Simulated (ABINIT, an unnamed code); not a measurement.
# Quasiparticle gap of HgO (P3_221) in ABINIT, part 2 of 3

Wanted: ground state, empty states, screening and self-energy for HgO (P3_221).

ABINIT 10.8.3; PBEsol and many-body steps on it, plane waves. Known limits of the many-body steps: not at the basis limit; d shell near the gap, gap tends to lie low; no spin-orbit coupling; coarse k mesh.

So far. Step 2 (Ground state): The gap is indirect, with the least direct gap 0.10 eV higher.

## Step 3: Bands along the symmetry lines

Level of this step: DFT, PBEsol, plane waves, norm-conserving pseudopotentials (ABINIT).

Levels along a band path, at the cheap level, show where the edges lie and whether the meshes to come will hold them.

Contents of run.abi:

```
acell 3*1.0 Angstrom
rprim 
  3.747305833896 0.000000000026 0.000000000000
  -1.873652916970 3.245262047891 0.000000000000
  0.000000000000 0.000000000000 8.899035000000
ntypat 2
znucl 80 8
natom 6
typat 1 1 1 2 2 2
xred 
  0.765327000000 0.765327000000 -0.000000000000
  0.234673000000 0.000000000000 0.666666666667
  0.000000000000 0.234673000000 0.333333333333
  0.444925000000 0.444925000000 0.500000000000
  0.555075000000 0.000000000000 0.166666666667
  0.000000000000 0.555075000000 0.833333333333
pp_dirpath "pseudos"
pseudos "Hg.upf, O.upf"
ecut 36
iscf -2
irdden 1
kptopt 0
nkpt 75
kpt 
  0.00000000 0.00000000 0.00000000
  0.06250000 0.00000000 0.00000000
  0.12500000 0.00000000 0.00000000
  0.18750000 0.00000000 0.00000000
  0.25000000 0.00000000 0.00000000
  0.31250000 0.00000000 0.00000000
  0.37500000 0.00000000 0.00000000
  0.43750000 0.00000000 0.00000000
  0.50000000 0.00000000 0.00000000
  0.47916667 0.04166667 0.00000000
  0.45833333 0.08333333 0.00000000
  0.43750000 0.12500000 0.00000000
  0.41666666 0.16666666 0.00000000
  0.39583333 0.20833333 0.00000000
  0.37500000 0.25000000 0.00000000
  0.35416666 0.29166666 0.00000000
  0.33333333 0.33333333 0.00000000
  0.29166666 0.29166666 0.00000000
  0.25000000 0.25000000 0.00000000
  0.20833333 0.20833333 0.00000000
  0.16666666 0.16666666 0.00000000
  0.12500000 0.12500000 0.00000000
  0.08333333 0.08333333 0.00000000
  0.04166667 0.04166667 0.00000000
  0.00000000 0.00000000 0.00000000
  0.00000000 0.00000000 0.06250000
  0.00000000 0.00000000 0.12500000
  0.00000000 0.00000000 0.18750000
  0.00000000 0.00000000 0.25000000
  0.00000000 0.00000000 0.31250000
  0.00000000 0.00000000 0.37500000
  0.00000000 0.00000000 0.43750000
  0.00000000 0.00000000 0.50000000
  0.06250000 0.00000000 0.50000000
  0.12500000 0.00000000 0.50000000
  0.18750000 0.00000000 0.50000000
  0.25000000 0.00000000 0.50000000
  0.31250000 0.00000000 0.50000000
  0.37500000 0.00000000 0.50000000
  0.43750000 0.00000000 0.50000000
  0.50000000 0.00000000 0.50000000
  0.47916667 0.04166667 0.50000000
  0.45833333 0.08333333 0.50000000
  0.43750000 0.12500000 0.50000000
  0.41666666 0.16666666 0.50000000
  0.39583333 0.20833333 0.50000000
  0.37500000 0.25000000 0.50000000
  0.35416666 0.29166666 0.50000000
  0.33333333 0.33333333 0.50000000
  0.29166666 0.29166666 0.50000000
  0.25000000 0.25000000 0.50000000
  0.20833333 0.20833333 0.50000000
  0.16666666 0.16666666 0.50000000
  0.12500000 0.12500000 0.50000000
  0.08333333 0.08333333 0.50000000
  0.04166667 0.04166667 0.50000000
  0.00000000 0.00000000 0.50000000
  0.50000000 0.00000000 0.50000000
  0.50000000 0.00000000 0.43750000
  0.50000000 0.00000000 0.37500000
  0.50000000 0.00000000 0.31250000
  0.50000000 0.00000000 0.25000000
  0.50000000 0.00000000 0.18750000
  0.50000000 0.00000000 0.12500000
  0.50000000 0.00000000 0.06250000
  0.50000000 -0.00000000 0.00000000
  0.33333333 0.33333333 0.50000000
  0.33333333 0.33333333 0.43750000
  0.33333333 0.33333333 0.37500000
  0.33333333 0.33333333 0.31250000
  0.33333333 0.33333333 0.25000000
  0.33333333 0.33333333 0.18750000
  0.33333333 0.33333333 0.12500000
  0.33333333 0.33333333 0.06250000
  0.33333333 0.33333333 0.00000000
istwfk *1
nband 46
nbdbuf 2
tolwfr 1e-08
nstep 40
prtwf 0
prtvol 0
indata_prefix "in"
outdata_prefix "out"
tmpdata_prefix "tmp"
```

On the command line:

```console
> OMP_NUM_THREADS=1 mpirun -n 8 abinit run.abi > log
```

Numbers of over 12 decimals in the logs are rounded to 6 here.

Log:

```text
.Version 10.8.3 of ABINIT. v10.8.2 released Aug 2026.

 Symmetries : space group P3_2 2 1 (#154); Bravais hP (primitive hexag.)
[... echo of the input left out ...]
== DATASET  1 ==================================================================
-   mpi_nproc: 8, omp_nthreads: 1 (-1 if OMP is not activated)

--- !DatasetInfo
iteration_state: {dtset: 1, }
dimensions: {natom: 6, nkpt: 75, mband: 46, nsppol: 1, nspinor: 1, nspden: 1, mpw: 7605, }
cutoff_energies: {ecut:  36.0, pawecutdg:  -1.0, }
electrons: {nelect:   7.80000000E+01, charge:   0.00000000E+00, occopt:   1.00000000E+00, tsmear:   1.00000000E-02, }

 Real(R)+Recip(G) space primitive vectors, cartesian coordinates (Bohr,Bohr^-1):
 R(1)=  7.0813817  0.0000000  0.0000000  G(1)=  0.1412154  0.0815307  0.0000000
 R(2)= -3.5406909  6.1326565  0.0000000  G(2)=  0.0000000  0.1630615  0.0000000
 R(3)=  0.0000000  0.0000000 16.8167389  G(3)=  0.0000000  0.0000000  0.0594646
 Unit cell volume ucvol=  7.3031198E+02 bohr^3
 Angles (23,13,12)=  9.00000000E+01  9.00000000E+01  1.20000000E+02 degrees

 getcut: wavevector=  0.0000  0.0000  0.0000  ngfft=  40  40  96
         ecut(hartree)=     36.000   => boxcut(ratio)=   2.09134

--- Pseudopotential description ------------------------------------------------
- Hg Generated using ONCVPSP code by D. R. Hamann
- 80.00000  20.00000  180301                  znucl, zion, pspdat
12 -116133 3 -1 1246                          pspcod,pspxc,lmax,lloc,mmax
     nproj     2     2     2     1
  pspatm : epsatm=   30.52476987
         --- l  ekb(1:nproj) -->
             0   15.280580    2.063595
             1   11.999965    1.374025
             2    2.245749    0.205661
             3    0.961656
 pspatm: atomic psp has been read  and splines computed

- O Generated using ONCVPSP code by D. R. Hamann
-  8.00000   6.00000  180301                  znucl, zion, pspdat
12 -116133 2 -1 936                           pspcod,pspxc,lmax,lloc,mmax
     nproj     2     2     1     0
  pspatm : epsatm=    6.22910120
         --- l  ekb(1:nproj) -->
[...]
2   -1.335834
 pspatm: atomic psp has been read  and splines computed

--------------------------------------------------------------------------------

================================================================================
 prteigrs : about to open file out_EIG
 Non-SCF case, kpt    1 (  0.00000  0.00000  0.00000), residuals and eigenvalues=
  7.64E-09  7.93E-09  9.33E-09  2.83E-09  5.90E-09  2.04E-09  2.80E-09  1.23E-09
  3.94E-09  1.40E-09  3.53E-09  3.17E-09  9.80E-09  2.83E-09  8.17E-09  2.76E-09
  6.64E-09  9.33E-09  2.49E-09  2.60E-09  3.35E-09  9.34E-09  7.87E-09  6.17E-09
[...]
6.06E-09  3.68E-09  3.93E-09  1.56E-09  3.63E-06  9.58E-05
 -4.0023E+00 -4.0023E+00 -4.0023E+00 -2.1060E+00 -2.1060E+00 -2.1057E+00
[...]
4.1714E-01  4.2035E-01  4.9841E-01  5.3709E-01
[...]
Non-SCF case, kpt   74 (  0.33333  0.33333  0.06250), residuals and eigenvalues=
[...]
Non-SCF case, kpt   75 (  0.33333  0.33333  0.00000), residuals and eigenvalues=
[...]
--- !ResultsGS
iteration_state: {dtset: 1, }
comment   : Summary of ground state results
lattice_vectors:
- [  7.0813817,   0.0000000,   0.0000000, ]
- [ -3.5406909,   6.1326565,   0.0000000, ]
- [  0.0000000,   0.0000000,  16.8167389, ]
lattice_lengths: [   7.08138,    7.08138,   16.81674, ]
lattice_angles: [ 90.000,  90.000, 120.000, ] # degrees, (23, 13, 12)
lattice_volume:   7.3031198E+02
convergence: {deltae:  0.000E+00, res2:  0.000E+00, residm:  9.975E-09, diffor:  0.000E+00, }
etotal    :  -5.48937686E+02
entropy   :   0.00000000E+00
fermie    :   1.68582732E-01
cartesian_stress_tensor: null
pressure_GPa: null
xred      :
- [  7.6533E-01,   7.6533E-01,  -3.7007E-17, Hg]
- [  2.3467E-01,  -7.4015E-17,   6.6667E-01, Hg]
- [ -4.3789E-17,   2.3467E-01,   3.3333E-01, Hg]
- [  4.4493E-01,   4.4492E-01,   5.0000E-01,  O]
- [  5.5507E-01,  -7.4015E-17,   1.6667E-01,  O]
- [ -4.3789E-17,   5.5507E-01,   8.3333E-01,  O]
cartesian_forces: null
force_length_stats: {min: null, max: null, mean: null, }

 Integrated electronic density in atomic spheres:
 ------------------------------------------------
 Atom  Sphere_radius  Integrated_density
[...]
================================================================================

 ----iterations are completed or convergence reached----

 Mean square residual over all n,k,spin=   47.306E-10; max=  99.751E-10
 reduced coordinates (array xred) for    6 atoms
[...]
0.555075000000     -0.000000000000      0.166666666667
      -0.000000000000      0.555075000000      0.833333333333

 cartesian coordinates (angstrom) at end:
[...]
5      2.080036     1.443e-11     1.483173
    6     -1.040018     1.801364     7.415863
 length scales=  1.889726125908  1.889726125908  1.889726125908 bohr
              =  1.000000000000  1.000000000000  1.000000000000 angstroms
 prteigrs : about to open file out_EIG
 Eigenvalues (hartree) for nkpt=  75  k points:
 kpt#   1, nband= 46, wtk=  1.00000, kpt=  0.0000  0.0000  0.0000 (reduced coord)
[...]
kpt#   2, nband= 46, wtk=  1.00000, kpt=  0.0625  0.0000  0.0000 (reduced coord)
[...]
kpt#   3, nband= 46, wtk=  1.00000, kpt=  0.1250  0.0000  0.0000 (reduced coord)
[...]
kpt#  74, nband= 46, wtk=  1.00000, kpt=  0.3333  0.3333  0.0625 (reduced coord)
[...]
0.32864    0.33190    0.37609    0.37640    0.38128    0.44011
 kpt#  75, nband= 46, wtk=  1.00000, kpt=  0.3333  0.3333  0.0000 (reduced coord)
[...]
-0.01026   -0.01026   -0.00815   -0.00727   -0.00727    0.00216    0.06924    0.07077
   0.07390    0.07390    0.09849    0.09849    0.13881    0.14811    0.14811    0.31352
   0.33027    0.33027    0.37625    0.37863    0.37863    0.44107

== END DATASET(S) ==============================================================
================================================================================

 -outvars: echo values of variables after computation  --------
            nband          46
             nkpt          75
          spgroup         154
 [... the other variables as echoed above ...]

 Calculation completed.
```

This step gave:

```
gap                        : 1.222 eV
k of the valence top       : 0.1875, 0, 0.5
k of the conduction bottom : 0, 0, 0
least direct gap           : 1.295 eV
```

The gap is 1.222 eV, +0.002 eV from the run before at this level.

The electronic bands at the labelled points (eV, zero at the top of the highest filled band):

```
    point  band 36  band 37  band 38  band 39  band 40  band 41  band 42  band 43
        Γ    -1.49    -0.31    -0.10    -0.10     1.22     3.32     3.32     6.79
  halfway    -1.29    -0.67    -0.34    -0.16     1.81     3.86     4.04     6.47
        M    -1.38    -0.69    -0.39    -0.35     3.29     3.76     3.86     4.91
  halfway    -1.31    -0.73    -0.56    -0.54     3.66     3.91     4.25     5.08
        K    -1.91    -0.81    -0.55    -0.55     3.95     4.40     4.40     5.65
  halfway    -1.38    -0.70    -0.50    -0.22     2.08     4.00     4.11     6.30
        Γ    -1.49    -0.31    -0.10    -0.10     1.22     3.32     3.32     6.79
  halfway    -1.41    -0.28    -0.27    -0.01     1.39     2.60     3.85     5.77
        A    -1.33    -0.38    -0.09    -0.09     1.88     1.88     4.04     5.40
  halfway    -1.24    -0.65    -0.61    -0.03     2.49     2.56     5.02     5.67
        L    -1.35    -0.98    -0.53    -0.28     2.95     3.98     3.99     4.89
  halfway    -1.53    -1.09    -0.64    -0.33     3.34     4.06     4.55     4.84
        H    -1.69    -1.13    -1.13    -0.23     4.09     4.09     4.64     5.52
  halfway    -1.25    -0.74    -0.62    -0.18     2.61     2.86     4.95     6.07
        A    -1.33    -0.38    -0.09    -0.09     1.88     1.88     4.04     5.40
jump to L    -1.35    -0.98    -0.53    -0.28     2.95     3.98     3.99     4.89
  halfway    -1.34    -0.81    -0.56    -0.25     3.11     3.73     4.09     4.88
        M    -1.38    -0.69    -0.39    -0.35     3.29     3.76     3.86     4.91
jump to H    -1.69    -1.13    -1.13    -0.23     4.09     4.09     4.64     5.52
  halfway    -1.76    -0.93    -0.93    -0.31     3.99     4.23     4.57     5.54
        K    -1.91    -0.81    -0.55    -0.55     3.95     4.40     4.40     5.65
```

## Step 4: Empty states on the mesh, 3×3×2 mesh, 398 bands

The sums over transitions need many empty states on a uniform mesh; this step solves for them.

Contents of run.abi:

```
acell 3*1.0 Angstrom
rprim 
  3.747305833896 0.000000000026 0.000000000000
  -1.873652916970 3.245262047891 0.000000000000
  0.000000000000 0.000000000000 8.899035000000
ntypat 2
znucl 80 8
natom 6
typat 1 1 1 2 2 2
xred 
  0.765327000000 0.765327000000 -0.000000000000
  0.234673000000 0.000000000000 0.666666666667
  0.000000000000 0.234673000000 0.333333333333
  0.444925000000 0.444925000000 0.500000000000
  0.555075000000 0.000000000000 0.166666666667
  0.000000000000 0.555075000000 0.833333333333
pp_dirpath "pseudos"
pseudos "Hg.upf, O.upf"
ecut 36
ngkpt 3 3 2
nshiftk 1
shiftk 0 0 0
kptopt 1
chksymbreak 0
iscf -2
irdden 1
istwfk *1
nband 398
nbdbuf 36
tolwfr 1e-09
nstep 60
prtvol 0
indata_prefix "in"
outdata_prefix "out"
tmpdata_prefix "tmp"
```

On the command line:

```console
> OMP_NUM_THREADS=1 mpirun -n 6 abinit run.abi > log
```

Log:

```text
.Version 10.8.3 of ABINIT. v10.8.2 released Aug 2026.

 Symmetries : space group P3_2 2 1 (#154); Bravais hP (primitive hexag.)
[... echo of the input left out ...]
== DATASET  1 ==================================================================
-   mpi_nproc: 6, omp_nthreads: 1 (-1 if OMP is not activated)

--- !DatasetInfo
iteration_state: {dtset: 1, }
dimensions: {natom: 6, nkpt: 6, mband: 398, nsppol: 1, nspinor: 1, nspden: 1, mpw: 7581, }
cutoff_energies: {ecut:  36.0, pawecutdg:  -1.0, }
electrons: {nelect:   7.80000000E+01, charge:   0.00000000E+00, occopt:   1.00000000E+00, tsmear:   1.00000000E-02, }

 Real(R)+Recip(G) space primitive vectors, cartesian coordinates (Bohr,Bohr^-1):
 R(1)=  7.0813817  0.0000000  0.0000000  G(1)=  0.1412154  0.0815307  0.0000000
 R(2)= -3.5406909  6.1326565  0.0000000  G(2)=  0.0000000  0.1630615  0.0000000
 R(3)=  0.0000000  0.0000000 16.8167389  G(3)=  0.0000000  0.0000000  0.0594646
 Unit cell volume ucvol=  7.3031198E+02 bohr^3
 Angles (23,13,12)=  9.00000000E+01  9.00000000E+01  1.20000000E+02 degrees

 getcut: wavevector=  0.0000  0.0000  0.0000  ngfft=  40  40  96
         ecut(hartree)=     36.000   => boxcut(ratio)=   2.09134

--- Pseudopotential description ------------------------------------------------
- Hg Generated using ONCVPSP code by D. R. Hamann
- 80.00000  20.00000  180301                  znucl, zion, pspdat
12 -116133 3 -1 1246                          pspcod,pspxc,lmax,lloc,mmax
     nproj     2     2     2     1
  pspatm : epsatm=   30.52476987
         --- l  ekb(1:nproj) -->
             0   15.280580    2.063595
             1   11.999965    1.374025
             2    2.245749    0.205661
             3    0.961656
 pspatm: atomic psp has been read  and splines computed

- O Generated using ONCVPSP code by D. R. Hamann
-  8.00000   6.00000  180301                  znucl, zion, pspdat
12 -116133 2 -1 936                           pspcod,pspxc,lmax,lloc,mmax
     nproj     2     2     1     0
  pspatm : epsatm=    6.22910120
         --- l  ekb(1:nproj) -->
[...]
2   -1.335834
 pspatm: atomic psp has been read  and splines computed

--------------------------------------------------------------------------------

================================================================================
 prteigrs : about to open file out_EIG
 Non-SCF case, kpt    1 (  0.00000  0.00000  0.00000), residuals and eigenvalues=
  3.92E-10  3.43E-10  4.73E-10  4.46E-10  5.48E-10  4.50E-10  6.11E-10  5.08E-10
  4.69E-10  3.92E-10  5.56E-10  4.33E-10  3.32E-11  5.95E-10  3.24E-10  1.73E-10
  2.18E-10  1.90E-10  2.69E-10  1.83E-10  2.19E-10  3.08E-10  2.73E-10  2.15E-10
[...]
1.36E-04  6.60E-04  4.86E-04  9.22E-04  2.90E-03  3.65E-03
 -4.0023E+00 -4.0023E+00 -4.0023E+00 -2.1060E+00 -2.1060E+00 -2.1057E+00
 -2.1000E+00 -2.1000E+00 -2.1000E+00 -2.0987E+00 -2.0987E+00 -2.0986E+00
[...]
4.5298E+00  4.5328E+00  4.5380E+00  4.5385E+00  4.5676E+00  4.5757E+00
  4.5820E+00  4.5885E+00
 prteigrs : prtvol=0 or 1, do not print more k-points.

--- !ResultsGS
iteration_state: {dtset: 1, }
comment   : Summary of ground state results
lattice_vectors:
- [  7.0813817,   0.0000000,   0.0000000, ]
- [ -3.5406909,   6.1326565,   0.0000000, ]
- [  0.0000000,   0.0000000,  16.8167389, ]
lattice_lengths: [   7.08138,    7.08138,   16.81674, ]
lattice_angles: [ 90.000,  90.000, 120.000, ] # degrees, (23, 13, 12)
lattice_volume:   7.3031198E+02
convergence: {deltae:  0.000E+00, res2:  0.000E+00, residm:  9.921E-10, diffor:  0.000E+00, }
etotal    :  -5.48937686E+02
entropy   :   0.00000000E+00
fermie    :   1.68582732E-01
cartesian_stress_tensor: null
pressure_GPa: null
xred      :
- [  7.6533E-01,   7.6533E-01,  -3.7007E-17, Hg]
- [  2.3467E-01,  -7.4015E-17,   6.6667E-01, Hg]
- [ -4.3789E-17,   2.3467E-01,   3.3333E-01, Hg]
- [  4.4493E-01,   4.4492E-01,   5.0000E-01,  O]
- [  5.5507E-01,  -7.4015E-17,   1.6667E-01,  O]
- [ -4.3789E-17,   5.5507E-01,   8.3333E-01,  O]
cartesian_forces: null
force_length_stats: {min: null, max: null, mean: null, }

 Integrated electronic density in atomic spheres:
 ------------------------------------------------
 Atom  Sphere_radius  Integrated_density
[...]
================================================================================

 ----iterations are completed or convergence reached----

 Mean square residual over all n,k,spin=   35.840E-11; max=  99.207E-11
 reduced coordinates (array xred) for    6 atoms
[...]
0.555075000000     -0.000000000000      0.166666666667
      -0.000000000000      0.555075000000      0.833333333333

 cartesian coordinates (angstrom) at end:
    1      1.433957     2.483687    -0.000000
    2      0.879392     6.1e-12     5.932690
    3     -0.439696     0.761575     2.966345
    4      0.833635     1.443898     4.449517
    5      2.080036     1.443e-11     1.483173
    6     -1.040018     1.801364     7.415863
 length scales=  1.889726125908  1.889726125908  1.889726125908 bohr
              =  1.000000000000  1.000000000000  1.000000000000 angstroms
 prteigrs : about to open file out_EIG
 Eigenvalues (hartree) for nkpt=   6  k points:
 kpt#   1, nband=398, wtk=  0.05556, kpt=  0.0000  0.0000  0.0000 (reduced coord)
[...]
4.42570    4.43723    4.44461    4.44461    4.45514    4.45514    4.48572    4.48576
   4.48722    4.48832    4.51289    4.51317    4.52581    4.52885    4.52983    4.53283
   4.53801    4.53851    4.56760    4.57571    4.58204    4.58852
 prteigrs : prtvol=0 or 1, do not print more k-points.

== END DATASET(S) ==============================================================
================================================================================

 -outvars: echo values of variables after computation  --------
            nband         398
             nkpt           6
          spgroup         154
 [... the other variables as echoed above ...]

 Calculation completed.
```

Numbers from this step:

| Item | Value |
| --- | --- |
| gap | 1.315 eV |
| k of the valence top | 0, 0, 0.5 |
| k of the conduction bottom | 0, 0, 0 |
| least direct gap | 1.321 eV |
| k points computed | 6 |
| lowest point of the top converged band, above the valence top | 112.1841 eV |

On this mesh the gap is 1.315 eV. The earlier step found 1.220 eV, so this mesh misses an edge.

(Continued in part 3 of 3.)

[Paths, hosts, dates, memory and timing lines, banners, echoed tables and standing remarks are left out of the program output.]

[Logs are printed without paths, hosts, clocks, repeated set-up lines and the standing remarks that a program may print on its own settings, such as how far it seeks lower states.]

[Runs of the session that timed out or met a known fault of the program may be left out.]

[Hosts, paths, dates, database ids (printed as entryN), source tags and the programs' standing remarks are cut or masked in the printed files.]

[G0W0 gaps are taken among the corrected bands and points alone; a level outside them can change the order at an edge.]

[Where the unnamed code stands beside ABINIT at settings called matched, ABINIT's density can come from a denser mesh and the files from another edition; pairs whose starting gaps differed by over 0.03 eV were left out, so agreement reads better than it is.]
